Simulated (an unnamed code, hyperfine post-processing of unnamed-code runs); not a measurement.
# From spin density to shift: 7Li in LiNiPO4

A spin-polarised calculation (DFT, PBEsol+U, plane-wave PAW, default files (PAW set soft_2), collinear spin, scalar-relativistic; the unnamed code) with all Ni moments parallel (S = 1 each) puts a spin density ρ↑ − ρ↓ of -0.00233 e/Å³, counted along the moments, at one Li nucleus (6 Ni through links of 103 to 109° (6)). Take g = 2, spin-only moments and Θ = 0 K (a pure Curie law); γ/2π of 7Li is 16.5483 MHz/T.

**Task.** Find the contact field, the hyperfine constant and the contact shift at 320 K and 360 K, supposing that the crystal is a paramagnet with these local moments at both.

1. A spin density ρ_s carries a moment density μB ρ_s, and the contact field is B_c = (2μ₀/3) μB ρ_s. For 1 e/Å³ that is 7.769 T, so B_c = -0.0181 T.

2. With H = A S·I summed over the ions, A = γB_c/(2πS) = 16.5483 × −0.0181 / 1 = -0.300 MHz.

3. In a field B0 the paramagnet reaches only a fraction of saturation, M/M_sat = g μB (S + 1) B0 / [3 k_B (T − Θ)]. At 320 K this is 2.7988e-03 per tesla, or 1.97 % at 7.05 T.

4. The shift is that fraction of B_c over B0, so B0 drops out: δ = -0.0181 × 2.7988e-03 × 10⁶ = -51 ppm at 320 K.

5. At 360 K it scales by (320 − Θ)/(360 − Θ) = 0.889, to -45 ppm.

6. The sign says that the spin at the nucleus is opposite to the Ni moments, as where spin polarisation outweighs delocalisation. Over this level and the 2 others of the session's ladder with the same moment and an open gap (any hybrids aside), the field runs from -0.0351 to -0.0167 T. Spin flips in this cell gave a rough Θ of -49 K, not relied on, which would scale the first shift by 0.87. Orbital and pseudocontact parts are not included.

The run (unnamed code, SCF and fields at the nuclei, PBEsol+U, spin-polarised, LiNiPO4, 14 atoms, k-mesh 6×6×4, cutoff 420 eV) took 25 s on 4 threads of Arm Neoverse V2, shared host.

[Hosts, paths, dates, database ids (printed as entryN), source tags and the programs' standing remarks are cut or masked in the printed files.]
